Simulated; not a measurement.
# Bands by layer and vacuum level of the (001) face of hcp Re (6-atom slab)

Wanted: the bands by layer, the work function or ionisation potential, and valence spectra of the (001) face of hcp Re (6-atom slab). Spin–orbit coupling is left out of the bands unless a step names it.

Program: an electronic-structure code. Level of theory: DFT, PBEsol, plane-wave PAW, default files, scalar-relativistic. Results are calculated unless marked as measured.

This is a report of a sequence of runs, with most program output left out.

### 1. The starting structure

The cell holds 6 atoms: 6 Re. Its edges and angles: a = 2.761 Å, b = 2.761 Å, c = 25.145 Å, α = 90.0°, β = 90.0°, γ = 120.0°. It derives from Re. How the cell was made: stoichiometric; both faces alike. Regions: L1, 1 atom (1 Re); L2, 1 atom (1 Re); L3, 1 atom (1 Re); mid, 1 atom (1 Re); rest, 2 atoms (2 Re). Vacuum lies along c.

### 2. Relaxing the atoms

The cut or typed positions aren't at rest, and spectra shift with geometry, so the relaxation comes first. 2 atoms are held to stand for the bulk.

input.yaml

```yaml
crystal:
  lattice:
    - [2.7608, 0.0, 0.0]
    - [-1.3804, 2.3909229348, 0.0]
    - [0.0, 0.0, 25.1455]
  atoms:
    - { symbol: Re, position: [0.333333333, 0.666666667, 0.721620171] }
    - { symbol: Re, position: [0.666666667, 0.333333333, 0.632972102] }
    - { symbol: Re, position: [0.333333333, 0.666666667, 0.544324034] }
    - { symbol: Re, position: [0.666666667, 0.333333333, 0.455675966] }
    - { symbol: Re, position: [0.333333333, 0.666666667, 0.367027898] }
    - { symbol: Re, position: [0.666666667, 0.333333333, 0.278379829] }
kpoints:
  mp_grid: { grid: [12, 12, 1] }
scf:
  occupations: { method: fermi_dirac, width: 0.05 }
  n_extra_bands: 8
hamiltonian:
  xc: pbesol
  pseudopotentials: { kind: paw }
output:
  forces: true
  write_potential: true
  volumetric_format: []
relax:
  f_tol: 0.03
  max_steps: 45
  constraints: [{ sites: [2, 3] }]
```

Started as:

```console
dft run input.yaml --threads 4 --pin off --max-ram 8192MiB --backend cpu --events-out ev --progress --plain --runs-dir out
```

Wall time 14 s (4 threads of Intel Xeon at 2.80GHz (Skylake/Cascade Lake), shared host); peak memory 0.61 GiB; 39 s of CPU time.

Step by step:

```csv
step,energy less that of the first step (eV),largest force component (eV/Å)
1,0.0000,1.3636
2,0.0121,2.0646
3,-0.2126,0.1570
4,-0.2134,0.0879
5,-0.2141,0.0015
```

Relaxation step 2 was tried and not accepted.

Forces are held to the 12 operations that the run works with; a distortion that breaks them can't arise in this run.

The atoms that moved most (Å):

```csv
atom,dx,dy,dz,length
Re1,0.000,0.000,-0.095,0.095
Re6,0.000,0.000,0.095,0.095
Re5,0.000,0.000,-0.051,0.051
Re2,0.000,0.000,0.051,0.051
```

The relaxed structure:

```xyz
6
Lattice="2.7608 0.0000 0.0000 -1.3804 2.3909 0.0000 0.0000 0.0000 25.1455" Properties=species:S:1:pos:R:3
Re    0.0000    1.5939   18.0510
Re    1.3804    0.7970   15.9677
Re    0.0000    1.5939   13.6873
Re    1.3804    0.7970   11.4582
Re    0.0000    1.5939    9.1778
Re    1.3804    0.7970    7.0945
```

This step gave:

| Quantity | Value |
| --- | --- |
| free energy | -64420.9980 eV |
| energy at zero smearing | -64420.9740 eV |
| smearing term TS | 0.04796 eV |
| Fermi energy | 10.35 eV |
| symmetry operations | 12 |
| work function, upper face | 4.997 eV |
| work function, lower face | 4.997 eV |

The relaxation ends 36 meV an atom lower, with a largest force component of 0.0015 eV/Å on the free atoms.

### 3. Layer-resolved bands, DOS and potential

This is the main run. States are solved along the surface zone's path and weighed by where they lie along the normal, since photoemission sees the top layers.

input.yaml

```yaml
crystal:
  lattice:
    - [2.7608, 0.0, 0.0]
    - [-1.3804, 2.3909229348, 0.0]
    - [0.0, 0.0, 25.1455]
  atoms:
    - { symbol: Re, position: [0.3333333333, 0.6666666667, 0.7178617593] }
    - { symbol: Re, position: [0.6666666667, 0.3333333333, 0.6350103036] }
    - { symbol: Re, position: [0.3333333333, 0.6666666667, 0.544324034] }
    - { symbol: Re, position: [0.6666666667, 0.3333333333, 0.455675966] }
    - { symbol: Re, position: [0.3333333333, 0.6666666667, 0.3649896964] }
    - { symbol: Re, position: [0.6666666667, 0.3333333333, 0.2821382407] }
kpoints:
  mp_grid: { grid: [18, 18, 1] }
scf:
  occupations: { method: fermi_dirac, width: 0.05 }
  n_extra_bands: 8
hamiltonian:
  xc: pbesol
  pseudopotentials: { kind: paw }
output:
  forces: true
  write_potential: true
  volumetric_format: []
  dos:
    projected: true
    de: 0.05
    e_range: [-30, 12]
    method: { smearing: { sigma: 0.15, scheme: gaussian } }
  eigenstates:
    kpoints:
      - [0.33333333, 0.33333333, 0.0]
      - [0.31666667, 0.31666667, 0.0]
      - [0.3, 0.3, 0.0]
      - [0.28333333, 0.28333333, 0.0]
      - [0.26666667, 0.26666667, 0.0]
      - [0.25, 0.25, 0.0]
      # [... 40 more points ...]
      - [0.36666667, 0.26666667, 0.0]
      - [0.35, 0.3, 0.0]
    e_range: [-8.0, 4.0]
    unfold:
      supercell_matrix: [[1, 0, 0], [0, 1, 0], [0, 0, 1]]
      layers:
        axis: 3
        edges: [0.123064, 0.410333, 0.410433, 0.589567, 0.589667, 0.876935]
```

It took 12 s on 4 threads; peak memory 0.72 GiB.

This step gave:

| Item | Value |
| --- | --- |
| free energy | -64421.0119 eV |
| energy at zero smearing | -64420.9956 eV |
| smearing term TS | 0.03259 eV |
| Fermi energy | 10.37 eV |
| zero of energy | Fermi level |
| share of occupied states in no projected shell | 0.0212 of the occupied states in the window |
| DOS at the Fermi level | 4.177 states/eV/cell |
| work function, upper face | 5.013 eV |
| work function, lower face | 5.013 eV |

A(k,E), total over k along the path and E. Zero: Fermi level.

Values in eV⁻¹, 12 rows by 16 columns, each cell a mean:
```
 1.3  1.2  2.2  3.1  2.6  2.8  3.8  3.3  2.9  3.9  1.8  1.8  1.3  2.1  1.4  1.4
 2.2  1.3  1.0  3.0  4.7  3.5  2.3  3.0  3.6  3.1  2.1  2.9  2.8  2.8  2.9  2.2
 1.3  2.6  3.3  3.1  5.4  5.9  4.6  5.2  7.0  4.9  3.9  3.4  3.0  2.8  2.6  1.4
 4.6  4.5  3.6  3.2  4.4  7.8 10.3  9.1  5.5  4.1  5.2  3.5  2.6  2.6  3.2  4.4
 4.6  3.9  3.7  3.7  3.7  4.9  5.2  5.3  4.1  3.4  1.8  1.2  1.5  2.2  2.8  4.5
 2.1  2.8  3.8  3.3  3.8  2.4  1.0  1.5  3.5  3.4  1.9  1.4  1.4  1.7  3.2  2.2
 5.2  4.6  4.0  4.3  2.3  0.5  0.3  0.4  1.1  2.7  2.9  2.3  1.9  2.2  3.0  4.9
 4.8  3.3  3.1  3.1  0.8  0.3  0.2  0.2  0.4  1.1  2.1  2.7  2.8  2.8  3.7  4.8
 2.3  3.9  3.4  1.8  2.1  0.4  0.2  0.2  1.0  2.8  2.9  2.1  1.7  2.8  3.8  2.4
 0.4  0.5  1.6  1.5  1.6  1.9  0.5  1.0  2.4  1.4  2.2  3.8  4.2  3.9  1.5  0.4
 0.2  0.2  0.4  1.4  1.1  1.8  2.8  2.4  1.2  1.3  2.0  1.9  2.0  1.0  0.3  0.2
 0.1  0.1  0.1  0.7  1.1  1.0  1.0  1.1  0.9  1.4  0.4  0.3  0.3  0.2  0.1  0.1
```
Columns: k along the path (Å⁻¹) from 0 to 3.59; rows upwards: E (eV) from -7.7 to 1.08.

A(k,E), top over k along the path and E. Zero: Fermi level.

Ten even steps from '0' (0.03 eV⁻¹) to '9' (4.07 eV⁻¹), each cell a mean:
```
000012211222222222310111111100
111112332223332223200111121011
110000233222222222101111222111
111001245431112332122222112211
001223224543234564332222221210
122332124666666765544321122231
655322223579997533354222222346
432332223347774332221122211234
233222232243224322200000011232
111233322321112332100000012211
112223223200000123211111112321
433323332000000012221110111234
444334320000000001222111112344
432222310000000000112222222334
333222220000000000111111112323
123431121000000012322111123321
000121102100000021123322233100
000001100210001210112333321000
000000100121112101112222210000
000000100012221000110000000000
000000010000000001100000000000
000000001000000001000000000000
```
Columns: k along the path (Å⁻¹) from 0 to 3.59; rows upwards: E (eV) from -7.7 to 1.08.

A(k,E), middle over k along the path and E. Zero: Fermi level.

Values in eV⁻¹, 12 rows by 16 columns, each cell a mean:
```
0.49 0.43 0.71 0.81 0.94 0.88 1.21 1.03 0.89 1.30 0.56 0.50 0.39 0.57 0.55 0.50
1.02 0.50 0.32 0.89 1.40 1.06 0.65 0.86 1.36 1.05 0.76 1.04 1.05 0.99 1.05 1.04
0.40 0.98 0.98 0.99 1.59 1.92 1.77 1.83 1.93 1.43 1.24 1.22 1.10 0.92 0.62 0.38
0.66 0.92 1.18 1.05 1.36 2.40 2.98 2.74 1.69 1.05 1.44 0.94 0.69 0.76 0.82 0.66
1.94 1.61 1.39 1.37 1.40 1.78 1.92 1.91 1.58 1.29 0.59 0.36 0.46 0.73 1.12 1.89
0.83 0.99 1.17 1.04 1.28 0.87 0.38 0.57 1.23 1.26 0.76 0.46 0.38 0.53 1.14 0.86
1.59 1.48 1.31 1.45 0.85 0.19 0.11 0.13 0.42 0.96 1.10 1.03 0.90 1.02 1.13 1.55
1.80 1.07 0.98 0.99 0.24 0.09 0.07 0.07 0.12 0.36 0.69 0.86 0.98 0.89 1.19 1.77
0.81 1.49 1.17 0.57 0.62 0.11 0.06 0.08 0.28 0.83 0.87 0.60 0.48 0.83 1.21 0.86
0.14 0.20 0.67 0.51 0.54 0.55 0.16 0.30 0.73 0.47 0.70 1.23 1.35 1.32 0.60 0.15
0.06 0.07 0.14 0.52 0.37 0.59 0.85 0.78 0.42 0.40 0.77 0.75 0.79 0.41 0.10 0.06
0.03 0.04 0.05 0.30 0.30 0.39 0.37 0.40 0.28 0.48 0.19 0.10 0.11 0.08 0.04 0.03
```
Columns: k along the path (Å⁻¹) from 0 to 3.59; rows upwards: E (eV) from -7.7 to 1.08.

Peaks of A(k,E) at the labelled points: for each region the eleven nearest the zero at most, each over 6 % of that point's highest, and the highest may be left out; weight and spread sum the levels within three half widths or 0.3 eV, so near peaks share levels. Peaks of the spectral function, the first 40 of 51 rows:

```
point  weight on  E (eV)  A (1/eV)  weight near the peak  rms spread of levels (eV)
    K      total   -4.16     6.469                     8                      0.358
    K      total   -3.62     5.698                     7                      0.323
    K      total   -2.08     6.852                     8                      0.273
    K      total   -1.56     7.351                     8                      0.273
    K      total   -0.08     3.543                     2                      0.012
    K      total     0.7     2.015                     1                          0
    K        top    -4.4     1.711                 1.824                      0.248
    K        top   -4.14     1.895                 2.784                      0.398
    K        top   -3.62     2.242                 2.277                      0.286
    K        top   -2.06     1.857                 2.899                      0.255
    K        top   -1.56     3.338                 2.899                      0.255
    K        top   -0.08     0.894                 0.479                      0.011
    K        top     0.7     0.641                  0.32                          0
    K     middle   -5.04     1.008                 1.417                      0.281
    K     middle   -4.16     2.689                  2.43                      0.214
    K     middle   -3.34     1.732                 1.085                      0.107
    K     middle    -2.1     3.157                   2.2                      0.127
    K     middle   -0.08     1.754                 1.042                      0.012
    K     middle     0.7     0.733                 0.361                          0
    Γ      total   -6.62     3.873                     3                      0.124
    Γ      total   -1.68     12.65                    14                      0.281
    Γ      total     0.6     4.957                     4                      0.183
    Γ        top   -6.62     1.381                 1.033                      0.117
    Γ        top   -1.68     4.427                 4.946                      0.262
    Γ        top    0.62     1.524                 1.357                      0.206
    Γ     middle   -6.64     1.114                 0.935                      0.135
    Γ     middle    -1.7       3.8                 3.636                      0.268
    Γ     middle   -1.12     2.689                 4.213                      0.342
    Γ     middle    -0.9     2.754                 2.696                      0.234
    Γ     middle     0.6     1.909                  1.28                      0.113
    M      total   -3.74     2.367                     2                      0.222
    M      total   -3.04     2.025                     1                          0
    M      total    -1.8     3.559                     3                      0.229
    M      total   -1.34     2.601                     4                      0.423
    M      total   -0.64     3.497                     4                      0.259
    M      total    -0.2     3.853                     5                      0.386
    M      total    0.32     2.387                     3                      0.252
    M        top   -3.74     0.582                 0.391                      0.221
    M        top   -3.04     0.757                 0.395                          0
    M        top    -1.8     1.199                  1.11                      0.241
```

The DOS has structure finer than the step of the table below, so its rows give means over 0.5 eV, whole bins alone (the curve runs from -11.4 to 0.825 eV). Peaks (eV: height): total -5.28: 7.07, -3.77: 6.88, -3.08: 6.92, -1.27: 11.2; Re 5d -5.17: 5.83, -3.77: 6.43, -3.08: 6.16, -1.38: 10.2; Re 6s -8.07: 0.613, -7.47: 0.902, -6.08: 1.54, -0.88: 0.626; Re 6p* -3.08: 0.233, -0.88: 0.434, -0.28: 0.512.

* holds the states left over by the projection beside any projected weight of its own. DOS against E, zero at the Fermi level; means over each step; values in states/eV/cell:

```
E (eV)    total    Re 5d    Re 6s   Re 6p*
 -10.5        0        0        0        0
 -10.0  0.00176        0  0.00175   1.2e-5
  -9.5    0.114   2.5e-4    0.113  0.00107
  -9.0    0.248  0.00246    0.241  0.00418
  -8.5    0.375  0.00803    0.359  0.00871
  -8.0    0.490   0.0235    0.453   0.0142
  -7.5    0.748   0.0696    0.655   0.0242
  -7.0    0.913    0.165    0.718   0.0302
  -6.5     2.38     1.21     1.12   0.0479
  -6.0     4.22     2.83     1.33   0.0709
  -5.5     5.71     4.48     1.14   0.0911
  -5.0     5.85     4.94    0.810    0.103
  -4.5     4.56     4.08    0.378    0.103
  -4.0     5.69     5.27    0.277    0.139
  -3.5     6.09     5.53    0.387    0.173
  -3.0     5.34     4.78    0.395    0.168
  -2.5     4.96     4.53    0.305    0.125
  -2.0     7.15     6.55    0.387    0.211
  -1.5     9.06     8.34    0.438    0.286
  -1.0     9.73     8.71    0.608    0.409
  -0.5     7.38     6.49    0.486    0.401
   0.0     4.77     4.03    0.338    0.398
   0.5     4.27     3.66    0.265    0.345
```

This run's widths, added to any smearing of the DOS itself: Gaussian 0.45 eV, Lorentzian 0.05 eV plus 0.08 an eV of depth. The intensity by binding energy, zero at the Fermi level; values in % of the maximum within 13 eV:

```
binding energy (eV)  21.2 eV  40.8 eV  1486.7 eV  5414.7 eV
               -1.0     1.48     1.39       1.51       1.53
               -0.5     3.10     2.91       3.17       3.20
                0.0     31.8     29.5       32.5       32.9
                0.5     73.3     68.8       74.6       75.2
                1.0     95.2     93.9       95.7       95.9
                1.5     90.3     89.7       90.4       90.3
                2.0     69.7     64.6       71.0       71.3
                2.5     53.6     49.3       54.9       55.2
                3.0     52.2     47.5       53.6       54.1
                3.5     57.2     51.9       58.8       59.3
                4.0     54.0     48.8       55.5       55.9
                4.5     46.4     42.4       47.8       48.6
                5.0     46.9     42.3       48.9       50.3
                5.5     41.7     37.2       44.1       46.2
                6.0     28.3     24.7       30.8       33.2
                6.5     15.1     13.0       17.1       19.4
                7.0     6.36     5.53       7.71       9.41
                7.5     3.23     2.83       4.24       5.58
                8.0     1.95     1.72       2.72       3.77
                8.5     1.31     1.16       1.90       2.71
                9.0    0.942    0.837       1.36       1.93
                9.5    0.715    0.637      0.960       1.29
               10.0    0.566    0.506      0.691      0.854
               10.5    0.464    0.416      0.537      0.626
               11.0    0.390    0.350      0.440      0.499
```

Maxima picked by a test of local sharpness, so broad peaks and shoulders can be missing; peaks within 0.45 eV of a curve's cut are left out. Valence peaks, by row:

| photon energy (eV) | binding energy (eV) | height (% of the maximum within 13 eV) | main shell | its share (%) |
| --- | --- | --- | --- | --- |
| 21.2 | 5.1 | 47.18 | Re 5d | 99.74 |
| 21.2 | 3.65 | 57.68 | Re 5d | 99.8 |
| 21.2 | 1.2 | 100 | Re 5d | 99.76 |
| 40.8 | 5.1 | 42.48 | Re 5d | 99.82 |
| 40.8 | 3.6 | 52.16 | Re 5d | 99.88 |
| 40.8 | 1.25 | 100 | Re 5d | 99.88 |
| 1487 | 5.1 | 49.34 | Re 5d | 96.94 |
| 1487 | 3.65 | 59.27 | Re 5d | 98.71 |
| 1487 | 1.2 | 100 | Re 5d | 98.79 |
| 5415 | 5.15 | 50.93 | Re 5d | 92.81 |
| 5415 | 3.65 | 59.72 | Re 5d | 97.04 |
| 5415 | 1.2 | 100 | Re 5d | 97.21 |

From the Fermi level. Planar mean, electrostatic potential against z:

```csv
z (Å),"planar mean, electrostatic potential (eV)"
0.0,5.01
0.5,5.01
1.0,5.01
1.5,5.01
2.0,5.01
2.5,5.01
3.0,5.01
3.5,5.01
4.0,4.98
4.5,4.91
5.0,4.64
5.5,3.66
6.0,0.274
6.5,-12.0
7.0,-23.7
7.5,-18.0
8.0,-4.57
8.5,-9.91
9.0,-23.0
9.5,-20.3
10.0,-5.48
10.5,-2.82
11.0,-16.6
11.5,-24.1
12.0,-13.9
12.5,-2.24
13.0,-9.18
13.5,-22.7
14.0,-20.4
14.5,-5.63
15.0,-2.78
15.5,-16.4
16.0,-24.2
16.5,-14.5
17.0,-3.70
17.5,-13.7
18.0,-24.0
18.5,-16.6
19.0,-1.88
19.5,3.06
20.0,4.47
20.5,4.86
21.0,4.97
21.5,5.00
22.0,5.01
22.5,5.01
23.0,5.01
23.5,5.01
24.0,5.01
24.5,5.01
25.0,5.01
```

Shapes are the site's partial DOS without matrix elements, which overweights lines from ligand s bands. Intensity, Re L-beta5 against emission energy less the core level's binding energy, zero at the Fermi level; read off at these points:

| emission energy less the core level's binding energy (eV) | intensity, Re L-beta5 (% of the unpolarised maximum) |
| --- | --- |
| -11.00 | 14.5 |
| -10.50 | 16.4 |
| -10.00 | 18.8 |
| -9.50 | 21.6 |
| -9.00 | 25.0 |
| -8.50 | 29.2 |
| -8.00 | 34.3 |
| -7.50 | 40.3 |
| -7.00 | 47.1 |
| -6.50 | 54.7 |
| -6.00 | 62.7 |
| -5.50 | 70.6 |
| -5.00 | 77.9 |
| -4.50 | 84.5 |
| -4.00 | 90.1 |
| -3.50 | 94.6 |
| -3.00 | 97.9 |
| -2.50 | 99.7 |
| -2.28 | 100.0 |
| -2.00 | 99.7 |
| -1.50 | 97.3 |
| -1.00 | 92.1 |
| -0.50 | 84.2 |
| 0.00 | 74.5 |
| 0.50 | 64.2 |
| 1.00 | 54.2 |

Sums over each group's atoms; left-over states aren't shared out by site. Site centres, by row:

```csv
group,element,shell,occupied states,centre of occupied part (eV),centre up to the window's top (eV)
layer 1,Re,6s,0.9513,-4.272,-3.953
layer 1,Re,5d,5.891,-2.5,-2.241
layer 2,Re,6s,0.8604,-5.505,-5.348
layer 2,Re,5d,5.863,-3.064,-2.833
layer 3,Re,6s,0.8893,-5.243,-5.109
layer 3,Re,5d,5.874,-2.871,-2.584
middle,Re,6s,0.8893,-5.243,-5.109
middle,Re,5d,5.874,-2.871,-2.584
other layers,Re,6s,1.812,-4.857,-4.601
other layers,Re,5d,11.75,-2.781,-2.533
```

Window up to 0.8 eV. Shell moments, by row:

```
element  shell  occupied states an atom  centre of occupied part (eV)  rms width of occupied part (eV)  centre up to the window's top (eV)  rms width up to the window's top (eV)
     Re     6s                   0.9003                        -4.984                            2.429                              -4.765                                  2.607
     Re    6p*                   0.2194                        -2.389                            1.983                              -1.865                                  2.101
     Re     5d                    5.876                        -2.811                            1.801                               -2.55                                  1.943
```

Recipe: projected DOS times atomic cross section and asymmetry factor (unpolarised light, 54.7° from the beam), occupied states only, Fermi edge at 300 K, a Lorentzian width of 0.05 eV growing by 0.08 eV per eV of binding energy, and a resolution of 0.45 eV. Each atom is damped by exp[−depth/(λ cos θ)], θ = 45° from the normal, λ from the universal curve. Curves are cut 10 eV under the photon energy, above any shell that the free atom's threshold puts out of reach, or at the lower edge of the window: 11.2 eV at 21.2 eV, 11.4 eV at 40.8 eV, 11.4 eV at 1486.7 eV and 11.4 eV at 5414.7 eV. A star in tables and legends marks shells that hold the states left over by the projection (2.1 % of the filled ones), a stand-in for orbitals that the files don't project on. Matrix elements of the solid and inelastic losses aren't modelled, nor non-dipole terms, which matter above 3 keV.

How the area divides among the shells (%):

```
shell  21.2 eV  40.8 eV  1486.7 eV  5414.7 eV
Re 6s      0.1      0.1        2.3        5.4
Re 5d     99.7     99.8       97.5       94.2
```

(Part 1 of 2 ends here.)

[Logs are printed without paths, hosts, clocks, repeated set-up lines and the standing remarks that a program may print on its own settings, such as how far it seeks lower states.]

[Hosts, paths, dates, database ids (printed as entryN), source tags and the programs' standing remarks are cut or masked in the printed files.]

[Maps of the electrostatic potential energy from the program leave out the sawtooth potential of an applied field or a dipole correction, so their vacuum need not be flat; work functions include it.]
